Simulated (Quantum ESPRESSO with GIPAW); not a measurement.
# 11B and 15N NMR of BN, calculated

Wanted: NMR shieldings for each site of BN.

Calculated with Quantum ESPRESSO with GIPAW 8.0dev (patched build); DFT, PBEsol, plane-wave PAW (pslibrary 1.0.0 recipes), scalar-relativistic, GIPAW; a patched development version of the program.

### 1. Starting point

The structure is orthorhombic, space group Fmm2 (No. 42). Conventional cell: a = 2.503 Å, b = 6.991 Å, c = 4.332 Å, α = 90.00°, β = 90.00°, γ = 90.00°. Nearest to N lie 3 B at 1.44 Å. Nearest to B lie 3 N at 1.44 Å. Farther neighbours and most contacts between anions are not listed.

The cell is a computed entry of the Materials Project; it need not be the form that is stable at ambient conditions.

A relaxation of the atoms beforehand (Quantum ESPRESSO with GIPAW) moved none by more than 0.003 Å.

### 2. Self-consistent run

The shielding is a linear response of the occupied states, which this run provides. It is converged far beyond what an energy needs, since the response uses the wavefunctions themselves. No empty states are asked for: the response is solved without them. The mesh has a spacing of 0.34 Å⁻¹ at most, and the FFT grid is set by hand so that the symmetry maps it on itself, as gipaw.x requires. The PAW files were made with ld1.x from the pslibrary 1.0.0 recipes, with GIPAW reconstruction switched on.

scf.in

```
&control
  calculation = 'scf'
  prefix = 'x'
  outdir = './tmp/'
  pseudo_dir = './'
/
&system
  ibrav = 0
  nat = 2
  ntyp = 2
  ecutwfc = 55
  ecutrho = 340
  nbnd = 4
  nr1 = 48
  nr2 = 48
  nr3 = 48
/
&electrons
  conv_thr = 1.0d-10
  mixing_beta = 0.7
  electron_maxstep = 100
/
ATOMIC_SPECIES
  N 14.007 N.pbesol-n-kjpaw_psl.1.0.0-gipaw.UPF
  B 10.810 B.pbesol-n-kjpaw_psl.1.0.0-gipaw.UPF
CELL_PARAMETERS angstrom
  0.00000000 3.49531583 2.16609124
  1.25163210 0.00000000 2.16609124
  1.25163210 3.49531583 0.00000000
ATOMIC_POSITIONS crystal
  N 0.66665134 0.66665134 0.33334866
  B 0.00004865 0.00004865 0.99995135
K_POINTS automatic
  9 9 9 0 0 0
```

Started as:

```
$ mpirun -np 4 pw.x -nk 4 -in scf.in > scf.out
```

The program printed:

```text
[...]
as large as its charge; the limit is 4.5
     Functions over the limit replaced by smooth ones with the moment of the charge, as mend_augmentation asks: 2
     This moves results (see INPUT_PW). Waves and levels in the save fit builds from 8.0dev_s219 on
     using ibrav=0 with symmetry is DISCOURAGED, use correct ibrav instead

     bravais-lattice index     =            0
     lattice parameter (alat)  =       7.7707  a.u.
     unit-cell volume          =     127.8988 (a.u.)^3
     number of atoms/cell      =            2
     number of atomic types    =            2
     number of electrons       =         8.00
     number of Kohn-Sham states=            4
     kinetic-energy cutoff     =      55.0000  Ry
     charge density cutoff     =     340.0000  Ry
     scf convergence threshold =      1.0E-10
     mixing beta               =       0.7000
     number of iterations used =            8  plain     mixing
     Exchange-correlation= SLA-PW-PSX-PSC
                           (   1   4  10   8   0   0   0)
[...]
N                 5.00    14.00700     N ( 1.00)
     B                 3.00    10.81000     B ( 1.00)

      4 Sym. Ops. (no inversion) found
[...]
number of k points=   125

     Number of k-points >= 100: set verbosity='high' to print them.

     Dense  grid:    13527 G-vectors     FFT dimensions: (  48,  48,  48)

     Smooth grid:     7043 G-vectors     FFT dimensions: (  40,  24,  36)

     Check: negative core charge=   -0.000006

     Initial potential from superposition of free atoms

     starting charge       7.9997, renormalised to       8.0000
     Starting wfcs are    8 randomized atomic wfcs

     Self-consistent Calculation

     iteration #  1     ecut=    55.00 Ry     beta= 0.70
     Davidson diagonalization with overlap
     ethr =  1.00E-02,  avg # of iterations =  2.0

     total energy              =     -39.06150446 Ry
     estimated scf accuracy    <       0.39426031 Ry

     iteration #  2     ecut=    55.00 Ry     beta= 0.70
     Davidson diagonalization with overlap
     ethr =  4.93E-03,  avg # of iterations =  2.7

     total energy              =     -39.17515352 Ry
     estimated scf accuracy    <       0.16425908 Ry

     iteration #  3     ecut=    55.00 Ry     beta= 0.70
     Davidson diagonalization with overlap
     ethr =  2.05E-03,  avg # of iterations =  2.0

     total energy              =     -39.19633876 Ry
     estimated scf accuracy    <       0.00341004 Ry

[...]
negative rho (up, down):  2.742E-05 0.000E+00

[...]
negative rho (up, down):  5.611E-06 0.000E+00

[...]
negative rho (up, down):  3.973E-06 0.000E+00

[...]
total energy              =     -39.19908203 Ry
[...]
iteration # 14     ecut=    55.00 Ry     beta= 0.70
     Davidson diagonalization with overlap
     ethr =  1.45E-10,  avg # of iterations =  2.5

     negative rho (up, down):  3.805E-06 0.000E+00

     total energy              =     -39.19908204 Ry
     estimated scf accuracy    <          5.1E-09 Ry

     iteration # 15     ecut=    55.00 Ry     beta= 0.70
     Davidson diagonalization with overlap
     ethr =  6.40E-11,  avg # of iterations =  2.1

     negative rho (up, down):  3.802E-06 0.000E+00

     End of self-consistent calculation
     [one-electron energies left out]

!    total energy              =     -39.19908204 Ry
     total all-electron energy =      -158.766718 Ry
     estimated scf accuracy    <          9.3E-11 Ry

     The total energy is the sum of the following terms:
     one-electron contribution =      -9.65277457 Ry
     hartree contribution      =       8.99847255 Ry
     xc contribution           =      -8.71911195 Ry
     ewald contribution        =     -17.21954032 Ry
     one-center paw contrib.   =     -12.60612775 Ry

     convergence has been achieved in  15 iterations
[...]
JOB DONE.
```

Elapsed: 7.5 s, on 4 MPI ranks of Arm Neoverse V1, shared host; peak memory 0.25 GiB.

It converged in 15 cycles to an estimated accuracy of 9e-11 Ry, on 125 irreducible k-points.

### 3. Magnetic response

A uniform field breaks periodicity, so gipaw.x applies it as a wave of small q and takes the limit. It solves for the first-order states, builds the induced current and gets the field at each nucleus by Biot–Savart; the PAW spheres add what the smooth waves miss near the nuclei. pawproj makes the reconstruction use the PAW data sets' own projectors.

nmr.in

```
&inputgipaw
  job = 'nmr'
  prefix = 'x'
  tmp_dir = './tmp/'
  restart_mode = 'from_scratch'
  verbosity = 'low'
  q_gipaw = 0.01
  spline_ps = .true.
  conv_threshold = 1.0d-11
  use_nmr_macroscopic_shape = .false.
  pawproj(1) = .true.
  pawproj(2) = .true.
/
```

Started as:

```
$ mpirun -np 4 gipaw.x -in nmr.in > nmr.out
```

The program printed:

```text
[banner, memory and clock lines left out]
[a note of our patched build left out]

     Parallelizing q-star over 1 images

     IMPORTANT: XC functional enforced from input :
     Exchange-correlation= PBESOL
                           (   1   4  10   8   0   0   0)
     Any further DFT definition will be discarded
     Please, verify this is what you really want

     In N.pbesol-n-kjpaw_psl.1.0.0-gipaw.UPF the largest augmentation function (projectors 1 and 4, L = 1) is 9.4 times
     as large as its charge; the limit is 4.5
     Functions over the limit replaced by smooth ones with the moment of the charge, as in the saved run: 2

     Check: negative core charge=   -0.000006

     negative rho (up, down):  3.802E-06 0.000E+00
[...]
alpha_pv=     35.6713 eV

     spline_ps is .false., expect some extrapolation errors

     q-space interpolation up to    66.00 Rydberg

     GIPAW job: nmr
     NMR macroscopic correction: no
[...]
Computing the magnetic susceptibility     isolve=0    ethr=  0.1000E-10
     Starting from scratch
     k-point #    1 of   125      pool #  1    cpu time:       0.4
[...]
End of magnetic susceptibility calculation

     f-sum rule (1st term):
            -7.7921         -0.0000          0.0000
             0.0000         -7.7881         -0.0000
            -0.0000         -0.0000         -7.7920

     f-sum rule (2nd term):
            -0.1088         -0.0000         -0.0000
             0.0000         -0.1128         -0.0000
            -0.0000          0.0000         -0.1088

     f-sum rule (should be    -7.9006):
            -7.9009         -0.0000          0.0000
             0.0000         -7.9010         -0.0000
            -0.0000         -0.0000         -7.9008

[... susceptibilities left out ...]
     Contributions to the NMR chemical shifts: -------------------------------

     Macroscopic shape contribution in ppm:                    0.00
             0.0000          0.0000          0.0000
             0.0000          0.0000          0.0000
             0.0000          0.0000          0.0000

     Core contribution in ppm:

     Atom  1  N   pos: (  0.304379  0.850012  0.702335)  core sigma:         235.22
     Atom  2  B   pos: (  0.304379  0.850012  0.000051)  core sigma:         164.77

     Bare contribution in ppm:

     Atom  1  N   pos: (  0.304379  0.850012  0.702335)  bare sigma:          -0.11
[...]
Atom  2  B   pos: (  0.304379  0.850012  0.000051)  bare sigma:         -63.94
[...]
Diamagnetic contribution in ppm:

     Atom  1  N   pos: (  0.304379  0.850012  0.702335)  dia sigma:           7.39
[...]
Atom  2  B   pos: (  0.304379  0.850012  0.000051)  dia sigma:           3.37
[...]
Paramagnetic contribution in ppm:

     Atom  1  N   pos: (  0.304379  0.850012  0.702335)  para sigma:         -86.39
[...]
Atom  2  B   pos: (  0.304379  0.850012  0.000051)  para sigma:         -41.48
[...]
Paramagnetic US occ-occ contribution in ppm:

     Atom  1  N   pos: (  0.304379  0.850012  0.702335)  para_oo sigma:          -0.41
[...]
Atom  2  B   pos: (  0.304379  0.850012  0.000051)  para_oo sigma:          -0.28
[...]
Paramagnetic US L_R Q_R contribution in ppm:

     Atom  1  N   pos: (  0.304379  0.850012  0.702335)  para_lq sigma:         -49.70
[...]
Atom  2  B   pos: (  0.304379  0.850012  0.000051)  para_lq sigma:          -3.55
[...]
Total NMR chemical shifts in ppm: ---------------------------------------
     (adopting the Simpson convention for anisotropy and asymmetry)-----------

     Atom  1  N   pos: (  0.304379  0.850012  0.702335)  Total sigma:         106.01
            29.4471          0.0000         -0.0000
             0.0000        255.8185          0.0000
            -0.0000         -0.0000         32.7557

     N       1    anisotropy:    224.72    eta:    0.0221
[...]
Atom  2  B   pos: (  0.304379  0.850012  0.000051)  Total sigma:          58.88
            46.6004         -0.0000         -0.0000
             0.0000         83.6100         -0.0000
            -0.0000         -0.0000         46.4398

     B       2    anisotropy:     37.09    eta:    0.0065
[...]
```

Elapsed: 71 s, on 4 MPI ranks; peak memory 0.24 GiB.

The f-sum rule is met to 4.0e-4 of 7.9 (0.005 %). Converged shieldings require that this miss be small, but a small miss does not prove them. This build smooths some augmentation functions of the files as it reads them, which, it says, moves results; by how much was not measured here.

From the symmetric part of each tensor, with principal values σ11 ≤ σ22 ≤ σ33: σ_iso is their mean, the span is σ33 − σ11 and the skew 3(σ_iso − σ22)/span. (gipaw.x prints an anisotropy in another convention.)

```csv
site,atom no.,atoms in cell,σ_iso (ppm),span (ppm),skew
N,1,1,106.0,226.4,0.97
B,2,1,58.9,37.2,0.99
```

The macroscopic shape term is switched off. For a spherical sample the valence susceptibility of this run would add about 9 ppm to every site, a rough estimate, since the susceptibility converges slowly and lacks part of the PAW terms. Differences within the crystal don't depend on it, but shieldings of different compounds can't be compared to better than a few ppm without it.

In this run the largest span is that of N (site symmetry mm2), with principal values 29.4, 32.8 and 255.8 ppm.

How the isotropic values are made up (ppm). The core part is that of the free atom's core; bare is the current of the smooth valence states; the last two are what the PAW spheres add to the diamagnetic and the paramagnetic current:

```csv
site,core,bare,"reconstruction, dia","reconstruction, para"
N,235.2,-0.1,7.4,-136.5
B,164.8,-63.9,3.4,-45.3
```

11B also has a quadrupolar coupling here. It is not given: on PAW files the efg job of this gipaw.x leaves out the augmentation charge of neighbouring atoms and can miss by tens of per cent.

### 4. From shieldings to shifts

Covalently bonded atoms count as neighbours within 1.18 times the sum of their radii. Otherwise a cation's neighbours lie within 1.2 times its shortest bond (1.3 for large cations, each anion's radius taken off where they differ), and an anion's are the cations that count it.

```csv
site,atom no.,atoms in cell,surroundings,bonds (Å),σ_iso (ppm)
N,1,1,bound to B3,1.445,106.0
B,2,1,BN3,1.445,58.9
```

Simulated spectrum: 15N MAS at 20 kHz, 20 T (86.3 MHz), lines broadened by 1.2 ppm; the axis counts ppm from the isotropic position of N, as −Δσ; rigid lattice, with dipolar and J couplings left out. Lines over 1.5 % of the strongest (ppm: area): 231.6: 0.03, 0.0: 1.00, -231.6: 0.03. Spinning sidebands lie 231.6 ppm apart.

### 5. Outcome

```json
{"11B shielding without shape term": "58.9 ppm", "15N shielding without shape term": "106.0 ppm"}
```

What this shows: 11B has one site (BN3), with isotropic shielding 58.9 ppm (shape term left out). A shift needs a reference, δ = σ_ref − σ, fixed on measured compounds; for 11B of this kind at this level too few were at hand, or they scattered too widely about a line, so none is given. No sound run at another cutoff or mesh is at hand, so convergence rests on the f-sum rule and on experience with these files. This build of gipaw.x prints that it is not audited and that its numbers are no references by themselves. It also reports spline_ps as false although the input sets it; why was not traced. 1 further run of this session failed or came with warnings and is not shown (1 stopped by an error).

[Banner, clock, file and message-heading lines were taken out of the pw.x and gipaw.x logs.]

[Logs are printed without paths, hosts, clocks, repeated set-up lines and the standing remarks that a program may print on its own settings, such as how far it seeks lower states.]

[Hosts, paths, dates, database ids (printed as entryN), source tags and the programs' standing remarks are cut or masked in the printed files.]

[Where no reference line passes its bar on scatter, no shift is given, so a measured shift of this compound may stand uncompared.]
